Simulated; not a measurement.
**Defect states of Y on the Sn site (charge -1) in SnO2**

Wanted: localised states, quasiparticle levels and excitons of Y on the Sn site (charge -1) in SnO2.

Main program and level: unnamed code; LDA, HSE06 and G0W0 in a supercell, plane waves, PAW.

### Step 1. The starting structure

The cell holds 24 atoms: 1 Y, 7 Sn and 16 O. Cell: a = 6.701 Å, b = 6.701 Å, c = 7.941 Å, α = 115.0°, β = 65.0°, γ = 90.0°. It derives from SnO2. Nearest the centre at fractional (0.000, 0.000, 0.000): Y1 at 0.00 Å, O17 at 2.11 Å, O9 at 2.11 Å, O15 at 2.19 Å, O22 at 2.19 Å, O23 at 2.19 Å, O14 at 2.19 Å, Sn4 at 3.20 Å. The cell carries charge −1.

The structure was relaxed with LDA (ions only). The runs that relaxed it are not among those shown.

### Step 2. The perfect supercell: LDA

This step: DFT, LDA, plane waves, PAW; PAW set soft_1.

Contents of input.yaml:

```yaml
crystal:
  lattice:
    - [-4.738, -4.738, 0.0]
    - [-4.738, 4.738, 0.0]
    - [0.0, -4.738, -6.373]
  atoms:
    - { symbol: Sn, position: [0.0, 0.0, 0.0] }
    - { symbol: Sn, position: [0.25, 0.75, 0.5] }
    - { symbol: Sn, position: [0.5, 0.5, 0.0] }
    - { symbol: Sn, position: [0.75, 0.25, 0.5] }
    - { symbol: Sn, position: [0.625, 0.875, 0.75] }
    - { symbol: Sn, position: [0.875, 0.625, 0.25] }
    - { symbol: Sn, position: [0.125, 0.375, 0.75] }
    - { symbol: Sn, position: [0.375, 0.125, 0.25] }
    - { symbol: O, position: [0.6938806991, 0.0, 0.0] }
    - { symbol: O, position: [0.9438806991, 0.75, 0.5] }
    - { symbol: O, position: [0.1938806991, 0.5, 0.0] }
    - { symbol: O, position: [0.4438806991, 0.25, 0.5] }
    - { symbol: O, position: [0.625, 0.1811193009, 0.75] }
    - { symbol: O, position: [0.875, 0.9311193009, 0.25] }
    - { symbol: O, position: [0.125, 0.6811193009, 0.75] }
    - { symbol: O, position: [0.375, 0.4311193009, 0.25] }
    - { symbol: O, position: [0.3061193009, 0.0, 0.0] }
    - { symbol: O, position: [0.5561193009, 0.75, 0.5] }
    - { symbol: O, position: [0.8061193009, 0.5, 0.0] }
    - { symbol: O, position: [0.0561193009, 0.25, 0.5] }
    - { symbol: O, position: [0.625, 0.5688806991, 0.75] }
    - { symbol: O, position: [0.875, 0.3188806991, 0.25] }
    - { symbol: O, position: [0.125, 0.0688806991, 0.75] }
    - { symbol: O, position: [0.375, 0.8188806991, 0.25] }
kpoints:
  mp_grid: { grid: [3, 3, 2] }
hamiltonian:
  xc: lda
  pseudopotentials: { kind: paw, paw: { folder: soft_1 }, xc_functional: pbe }
scf:
  occupations: { method: fixed }
  n_extra_bands: 11
output:
  eigenvalues: true
```

Launch:

```bash
$ dft run input.yaml --threads 8 --pin off --max-ram 17510MiB --backend cpu --events-out ev --progress --plain --runs-dir out
```

Numbers of over 12 decimals in the logs are rounded to 6 here.

Log:

```text
[...]
--- Band table (eV; the first three rows and the last of 8) ---
  k-point 0: bands = [... 100 lower, 8.3195, 8.3982, 8.3983, 9.1999, 10.3179, 14.1551, 14.1551, 14.1551, ... 7 higher]
  k-point 1: bands = [... 100 lower, 8.3551, 8.3551, 8.6842, 8.6842, 12.8764, 12.8764, 13.8576, 13.8576, ... 7 higher]
  k-point 2: bands = [... 100 lower, 8.4073, 8.4888, 8.6431, 8.9421, 11.7816, 13.5966, 14.1559, 14.5230, ... 7 higher]
  k-point 7: bands = [... 100 lower, 8.4535, 8.4810, 8.4810, 8.7433, 12.4771, 14.0808, 14.0808, 14.5709, ... 7 higher]
[key lines of the parts left out:]
SCF converged after 8 iterations
Free energy (F): -55922.147032 eV
Fermi energy:    9.199857 eV
```

It took 3.5 s on 8 threads of Intel Xeon at 2.70GHz, shared host; peak memory 1.5 GiB; 22 s of CPU time.

Numbers from this step:

* gap: 1.118 eV
* valence top at: k = Γ
* conduction bottom at: k = Γ
* least direct gap: 1.118 eV

In a supercell the zone is folded, so edges from different points of the primitive zone can meet at one k.

### Step 3. The perfect supercell: G0W0

Now the one-shot GW correction: screening in the RPA, then the self-energy of the levels asked for. This step takes PAW set soft_1 files.

This step: G0W0 on LDA, plane waves, PAW; PAW set soft_1.

input.yaml, as its differences from that of step 2:

```diff
@@ -37,4 +37,7 @@
   occupations: { method: fixed }
-  n_extra_bands: 11
-output:
-  eigenvalues: true
+gw:
+  n_empty_bands: 340
+  ecut_chi: 90.0
+  qp_bands: [v5, c5]
+  qp_kpoints: band_edges
+  screening: { model: contour_deformation }
```

Log:

```text
[...]
Crystal: 24 atoms, lattice volume = 286.130 Å³
Basis set: ecut = 420 eV, 5597 PW (Γ)
Bands: 128, of which v1, the nominal top of the filled ones, is band 104 counted from 1 (103 counted from 0)
Symmetry: 16 space group operations
k-points: 8 of 18
[...]
0   107     14.1551   -14.5391    -3.9791   -20.4013  0.7988    16.0913    16.0381  root
[...]
7   106     14.0808   -15.0253    -3.8355   -20.6726  0.7941    15.9450    15.8927  root
     7   107     14.0808   -15.0253    -3.8355   -20.6726  0.7941    15.9450    15.8927  root
     7   108     14.5709   -14.0355    -4.0318   -19.8528  0.7944    16.4110    16.3565  root
     7   109     14.7389   -14.5287    -4.1385   -20.6005  0.7927    16.7349    16.6722  root
[key lines of the parts left out:]
SCF converged after 8 iterations
Free energy (F): -55922.147032 eV
Fermi energy:    9.199855 eV
```

It took 4.6 min on 8 threads; peak memory 4.1 GiB; 31 min of CPU time.

This step gave:

```yaml
bands_summed: 444
rpa_eps_infinity_on_this_mesh_eigenvalues: 4.701, 4.711, 4.860
plane_waves_in_the_screening_matrix: 541
g0w0_gap_on_the_mesh: 2.778 eV
k_of_the_valence_top: 0, 0, 0
k_of_the_conduction_bottom: 0, 0, 0
starting_gap_on_the_mesh: 1.118 eV
least_direct_g0w0_gap_on_the_computed_points: 2.778 eV
```

The gap on the mesh goes from 1.12 eV to 2.78 eV, a correction of +1.66 eV. Between the two edge states, bare exchange in place of the xc potential would open the gap by 10.34 eV, and correlation takes back 8.68 eV.

### Step 4. The perfect supercell: HSE06

The screened hybrid is the usual rung above semilocal functionals: a quarter of exact exchange, cut off beyond a few ångström.

This step: DFT, HSE06, plane waves, PAW; PAW set soft_1.

input.yaml, as its differences from that of step 3:

```diff
@@ -33,11 +33,12 @@
 hamiltonian:
-  xc: lda
-  pseudopotentials: { kind: paw, paw: { folder: soft_1 }, xc_functional: pbe }
+  xc: hse06
+  pseudopotentials: { kind: paw, paw: { folder: soft_1 } }
 scf:
   occupations: { method: fixed }
-gw:
-  n_empty_bands: 340
-  ecut_chi: 90.0
-  qp_bands: [v5, c5]
-  qp_kpoints: band_edges
-  screening: { model: contour_deformation }
+  n_extra_bands: 7
+output:
+  eigenvalues: true
+  write_density: true
+  write_potential: true
+  elf: true
+  volumetric_format: npy
```

Log:

```text
[...]
davidson cushion auto → on  (no smearing: the cushion is to keep the highest requested band from converging to the state above it; pin scf.eigensolver.cushion to override)
Crystal: 24 atoms, lattice volume = 286.130 Å³
Basis set: ecut = 420 eV, 5597 PW (Γ)
Bands: 111, of which v1, the nominal top of the filled ones, is band 104 counted from 1 (103 counted from 0)
Symmetry: 16 space group operations
k-points: 8 of 18
[...]
Fermi energy:    8.224063 eV
[...]
--- Band table (eV; the first three rows and the last of 8) ---
  k-point 0: bands = [... 100 lower, 7.4585, 7.5072, 7.5075, 8.2241, 11.2422, 15.4056, 15.4056, 15.4056, ... 3 higher]
  k-point 1: bands = [... 100 lower, 7.4197, 7.4197, 7.6889, 7.6889, 13.9126, 13.9126, 15.0744, 15.0744, ... 3 higher]
  k-point 2: bands = [... 100 lower, 7.5028, 7.5300, 7.7181, 7.9775, 12.6942, 14.7390, 15.3904, 15.8018, ... 3 higher]
  k-point 7: bands = [... 100 lower, 7.5440, 7.5575, 7.5926, 7.7844, 13.4515, 15.2737, 15.2737, 15.7966, ... 3 higher]
[key lines of the parts left out:]
Free energy (F): -57302.818510 eV
```

Wall time 53 s (8 threads); peak memory 4.8 GiB; 5.9 min of CPU time.

This step gave:

```
gap                  : 3.018 eV
valence top at       : k = Γ
conduction bottom at : k = Γ
least direct gap     : 3.018 eV
```

The gap stands +1.90 eV against LDA.

### Step 5. Is the closed shell lowest? The triplet at this geometry

This step: DFT, LDA, plane waves, PAW; PAW set soft_1.

Contents of input.yaml:

```yaml
crystal:
  lattice:
    - [-4.738, -4.738, 0.0]
    - [-4.738, 4.738, 0.0]
    - [0.0, -4.738, -6.373]
  atoms:
    - { symbol: "Y", position: [0.0, 0.0, 0.0] }
    - { symbol: Sn, position: [0.2510847777, 0.7489152223, 0.4978304446] }
    - { symbol: Sn, position: [0.5, 0.5, 0.0] }
    - { symbol: Sn, position: [0.7489152223, 0.2510847777, 0.5021695554] }
    - { symbol: Sn, position: [0.6239163078, 0.8760836922, 0.7521673844] }
    - { symbol: Sn, position: [0.8721863098, 0.6278136902, 0.2556273804] }
    - { symbol: Sn, position: [0.1278136902, 0.3721863098, 0.7443726196] }
    - { symbol: Sn, position: [0.3760836922, 0.1239163078, 0.2478326156] }
    - { symbol: O, position: [0.6848421478, 0.0, 0.0] }
    - { symbol: O, position: [0.9427198844, 0.7526414421, 0.5052828841] }
    - { symbol: O, position: [0.1925989219, 0.5, 0.0] }
    - { symbol: O, position: [0.4480027685, 0.2473585579, 0.4947171159] }
    - { symbol: O, position: [0.6239088994, 0.1832685993, 0.7521822012] }
    - { symbol: O, position: [0.8656476066, 0.9314951452, 0.2687047869] }
    - { symbol: O, position: [0.1343523934, 0.6627903583, 0.7312952131] }
    - { symbol: O, position: [0.3760911006, 0.4310863981, 0.2478177988] }
    - { symbol: O, position: [0.3151578522, 0.0, 0.0] }
    - { symbol: O, position: [0.5519972315, 0.7526414421, 0.5052828841] }
    - { symbol: O, position: [0.8074010781, 0.5, 0.0] }
    - { symbol: O, position: [0.0572801156, 0.2473585579, 0.4947171159] }
    - { symbol: O, position: [0.6239088994, 0.5689136019, 0.7521822012] }
    - { symbol: O, position: [0.8656476066, 0.3372096417, 0.2687047869] }
    - { symbol: O, position: [0.1343523934, 0.0685048548, 0.7312952131] }
    - { symbol: O, position: [0.3760911006, 0.8167314007, 0.2478177988] }
total_charge: -1
kpoints:
  mp_grid: { grid: [3, 3, 2] }
hamiltonian:
  xc: lda
  pseudopotentials: { kind: paw, paw: { folder: soft_1 }, xc_functional: pbe }
scf:
  occupations: { method: fermi_dirac, width: 0.01 }
  n_extra_bands: 12
output:
  eigenvalues: true
magnetization:
  spin_polarized: true
  initial_magnetization: 2.0
  spin_locking: { lock_magnetization: hard }
```

Log:

```text
[...]
k-point 0 ↑: bands = [... 99 lower, 8.2808, 8.4288, 8.5865, 9.0832, 10.9500, 13.9750, 14.3980, 14.5649, ... 9 higher]
  k-point 1 ↑: bands = [... 99 lower, 8.4987, 8.5337, 8.5833, 8.6507, 13.0799, 13.2227, 13.8289, 13.8980, ... 9 higher]
  k-point 2 ↑: bands = [... 99 lower, 8.3491, 8.4958, 8.6004, 8.8307, 12.2239, 13.9734, 14.4543, 14.7026, ... 9 higher]
  k-point 9 ↓: bands = [... 99 lower, 8.5354, 8.5865, 8.6416, 8.8657, 12.9641, 14.3559, 14.5631, 14.6826, ... 9 higher]
[key lines of the parts left out:]
SCF converged after 16 iterations
Magnetization: 2.0000 μB (104.0000 up, 102.0000 down)
Free energy (F): -53777.572663 eV
Fermi energy:    11.153630 (↑ 13.470296, ↓ 8.836965) eV
```

Wall time 18 s (8 threads); peak memory 1.9 GiB.

### Step 6. The defect cell: LDA

input.yaml, as its differences from that of step 5:

```diff
@@ -37,9 +37,17 @@
 scf:
-  occupations: { method: fermi_dirac, width: 0.01 }
-  n_extra_bands: 12
+  occupations: { method: fixed }
+  n_extra_bands: 11
 output:
   eigenvalues: true
-magnetization:
-  spin_polarized: true
-  initial_magnetization: 2.0
-  spin_locking: { lock_magnetization: hard }
+  band_densities:
+    - { bands: [v5, v5] }
+    - { bands: [v4, v4] }
+    - { bands: [v3, v3] }
+    - { bands: [v2, v2] }
+    - { bands: [v1, v1] }
+    - { bands: [c1, c1] }
+    - { bands: [c2, c2] }
+    - { bands: [c3, c3] }
+    - { bands: [c4, c4] }
+    - { bands: [c5, c5] }
+  volumetric_format: npy
```

Log:

```text
[...]
Crystal: 24 atoms, lattice volume = 286.130 Å³
Basis set: ecut = 420 eV, 5597 PW (Γ)
Bands: 114, of which v1, the nominal top of the filled ones, is band 103 counted from 1 (102 counted from 0)
Symmetry: 2 space group operations
k-points: 10 of 18
[...]
SCF iter   1: F=—  HF=-53785.534533 eV  |F-HF|=—  |Δ(HF+E_count)|=         —  Δρ=6.56e-2  dr2=1.48e1  ethr=3.10e-3  ⟨swp⟩=4.0  Hψ=4109  notcnv=0  defer=88
[...]
SCF iter  11: F=-53781.294902 eV  HF=-53781.294902 eV  |F-HF|=1.56e-8  |Δ(HF+E_count)|=   3.83e-8  Δρ=3.38e-6  dr2=2.80e-8  ethr=4.85e-11  ⟨swp⟩=3.8  Hψ=2675  notcnv=0
SCF 1 converged in 11 iterations: F = -53781.294902 eV  dr2 = 2.80e-8
[...]
SCF converged after 11 iterations
Free energy (F): -53781.294902 eV
[...]
Internal energy: -53781.294902 eV  (E = F + TS)
E sigma→0 (E₀):  -53781.294902 eV
Fermi energy:    9.303739 eV
[...]
--- Band table (eV; the first three rows and the last of 10) ---
  k-point 0: bands = [... 99 lower, 8.4690, 8.6070, 9.0496, 9.3037, 10.9602, 14.0012, 14.3856, 14.5879, ... 7 higher]
  k-point 1: bands = [... 99 lower, 8.6955, 8.7017, 8.9061, 9.0456, 13.1162, 13.1775, 13.8616, 13.9239, ... 7 higher]
  k-point 2: bands = [... 99 lower, 8.5623, 8.7039, 9.0382, 9.0595, 12.2350, 13.9824, 14.4380, 14.6755, ... 7 higher]
  k-point 9: bands = [... 99 lower, 8.5688, 8.6210, 8.6575, 8.8922, 12.8623, 14.2786, 14.4584, 14.6359, ... 7 higher]
--- Band densities, each state counted as filled ---
  window                                       electrons  max residual (eV)  cut levels
  bands: [v5, v5]                               2.000000             2.4e-5           0
  bands: [v4, v4]                               2.000000             2.5e-5           0
  bands: [v3, v3]                               2.000000             2.4e-5           0
  bands: [v2, v2]                               2.000000             2.4e-5           0
  bands: [v1, v1]                               2.000000             2.1e-5           0
  bands: [c1, c1]                               2.000000             6.6e-7           0
  bands: [c2, c2]                               2.000000             1.5e-6           0
  bands: [c3, c3]                               2.000000             1.4e-6           0
  bands: [c4, c4]                               2.000000             1.5e-6           0
  bands: [c5, c5]                               2.000000             1.6e-6           0
```

Wall time 10 s (8 threads); peak memory 1.7 GiB.

In the SCF lines HF is the Harris–Foulkes energy and dr2 the Hartree energy of the density residual, in eV; the loop may stop once dr2 is under the threshold and the program's other checks hold. Hψ counts applications of the Hamiltonian.

Numbers from this step:

| Property | Result |
| --- | --- |
| highest filled to lowest empty level | 1.656 eV |
| highest filled level at | k = Γ |
| lowest empty level at | k = Γ |
| least direct gap | 1.656 eV |

Levels on the run's own zero; densities are means over the k mesh. Frontier bands, by row:

```csv
band,lowest (eV),highest (eV),share of its density within 3 A of the centre,share of the cell's volume,participation ratio
v5,8.408,8.488,0.4999,0.3954,0.0953
v4,8.424,8.695,0.5668,0.3954,0.1072
v3,8.561,8.704,0.551,0.3954,0.0998
v2,8.645,9.05,0.5929,0.3954,0.0849
v1,8.805,9.304,0.6288,0.3954,0.0738
c1,10.96,13.73,0.2885,0.3954,0.2249
c2,13.18,14.42,0.2865,0.3954,0.2324
c3,13.86,14.69,0.2825,0.3954,0.2364
c4,13.92,14.71,0.333,0.3954,0.2675
c5,14.25,15.01,0.3434,0.3954,0.2778
```

Band density in the ab plane at fractional z = 0.000, through the centre, with atoms of Y and Sn and O within 0.45 Å of it.

Ten steps, logarithmic in the rise over the least value, from '_' (-0.14 × 1e-2 Å⁻³) to '@' (8.66 × 1e-2 Å⁻³), each cell a mean:
```
::::::--++%%%%++--::--++%%%%++--::::--
--::::--==++++==::::::==++**==::::::--
::::::::--------::::::--------::::::::
::::::::::::::::::::::::::::::::::::::
::::::::::::::::::::::::::::::::::::::
::::::--::::::::::::::::::::::--::::::
::--==++==--::::::::::::::--==++==--::
::--**%%##++--::::::::::::==**%%##==::
::==##@@@@++--::::----::::==%%@@%%==::
::--**@@@@++--::::----::::--##@@%%++::
::--**%%@@**--::::::::::::==##@@%%++--
::--==****==--::::::::::::--++**++==--
::::--------::::::::::::::::--------::
::::::::::::::::::::::::::::::::::::::
::::::::::::::::::::::::::::::::::::::
::::::::::::--::::::::::::--::::::::::
--::::::--==++==--::::--==++==--::::::
----::::--**##**==::::--**##**==::::--
__::::--==##%%**==::::==##%%**==::::..
```
Columns run along a (6.7 Å), rows up along b (6.7 Å). Atoms in or near the plane, at fractional coordinates: Y at (0.00, 0.00), Sn at (0.50, 0.50), O at (0.68, 0.00), O at (0.19, 0.50), O at (0.32, 0.00), O at (0.81, 0.50).

Band density in the ab plane at fractional z = 0.000, through the centre, with atoms of Y and Sn and O within 0.45 Å of it.

Values in Å⁻³, 10 rows by 16 columns, each cell a mean:
```
0.01 0.00 0.00 0.02 0.11 0.18 0.04 0.00 0.00 0.02 0.12 0.17 0.04 0.01 0.00 0.01
0.00 0.00 0.00 0.01 0.01 0.02 0.01 0.00 0.00 0.00 0.01 0.02 0.01 0.00 0.00 0.00
0.00 0.00 0.00 0.00 0.00 0.00 0.00 0.00 0.00 0.00 0.00 0.00 0.00 0.00 0.00 0.00
0.00 0.00 0.01 0.02 0.01 0.00 0.00 0.00 0.00 0.00 0.00 0.00 0.01 0.02 0.01 0.00
0.00 0.01 0.06 0.12 0.03 0.00 0.00 0.00 0.00 0.00 0.00 0.01 0.07 0.11 0.02 0.00
0.00 0.01 0.06 0.09 0.03 0.00 0.00 0.00 0.00 0.00 0.00 0.01 0.07 0.09 0.02 0.00
0.00 0.00 0.01 0.01 0.00 0.00 0.00 0.00 0.00 0.00 0.00 0.00 0.01 0.01 0.00 0.00
0.00 0.00 0.00 0.00 0.00 0.00 0.00 0.00 0.00 0.00 0.00 0.00 0.00 0.00 0.00 0.00
0.00 0.00 0.00 0.01 0.03 0.04 0.02 0.00 0.00 0.01 0.03 0.04 0.02 0.00 0.00 0.00
0.00 0.01 0.00 0.01 0.11 0.21 0.05 0.00 0.00 0.01 0.13 0.21 0.04 0.00 0.00 0.01
```
Columns run along a (6.7 Å), rows up along b (6.7 Å). Atoms in or near the plane, at fractional coordinates: Y at (0.00, 0.00), Sn at (0.50, 0.50), O at (0.68, 0.00), O at (0.19, 0.50), O at (0.32, 0.00), O at (0.81, 0.50).

The triplet lies +3.72 eV from this closed shell.

[end of part 1 of 2]

[Paths, hosts, dates, memory and timing lines, banners, echoed tables and standing remarks are left out of the program output.]

[Logs are printed without paths, hosts, clocks, repeated set-up lines and the standing remarks that a program may print on its own settings, such as how far it seeks lower states.]

[Runs of the session that timed out or met a known fault of the program may be left out.]

[Cells called generated may have been cut or substituted from an entry of the Crystallography Open Database or the Materials Project.]

[Hosts, paths, dates, database ids (printed as entryN), source tags and the programs' standing remarks are cut or masked in the printed files.]
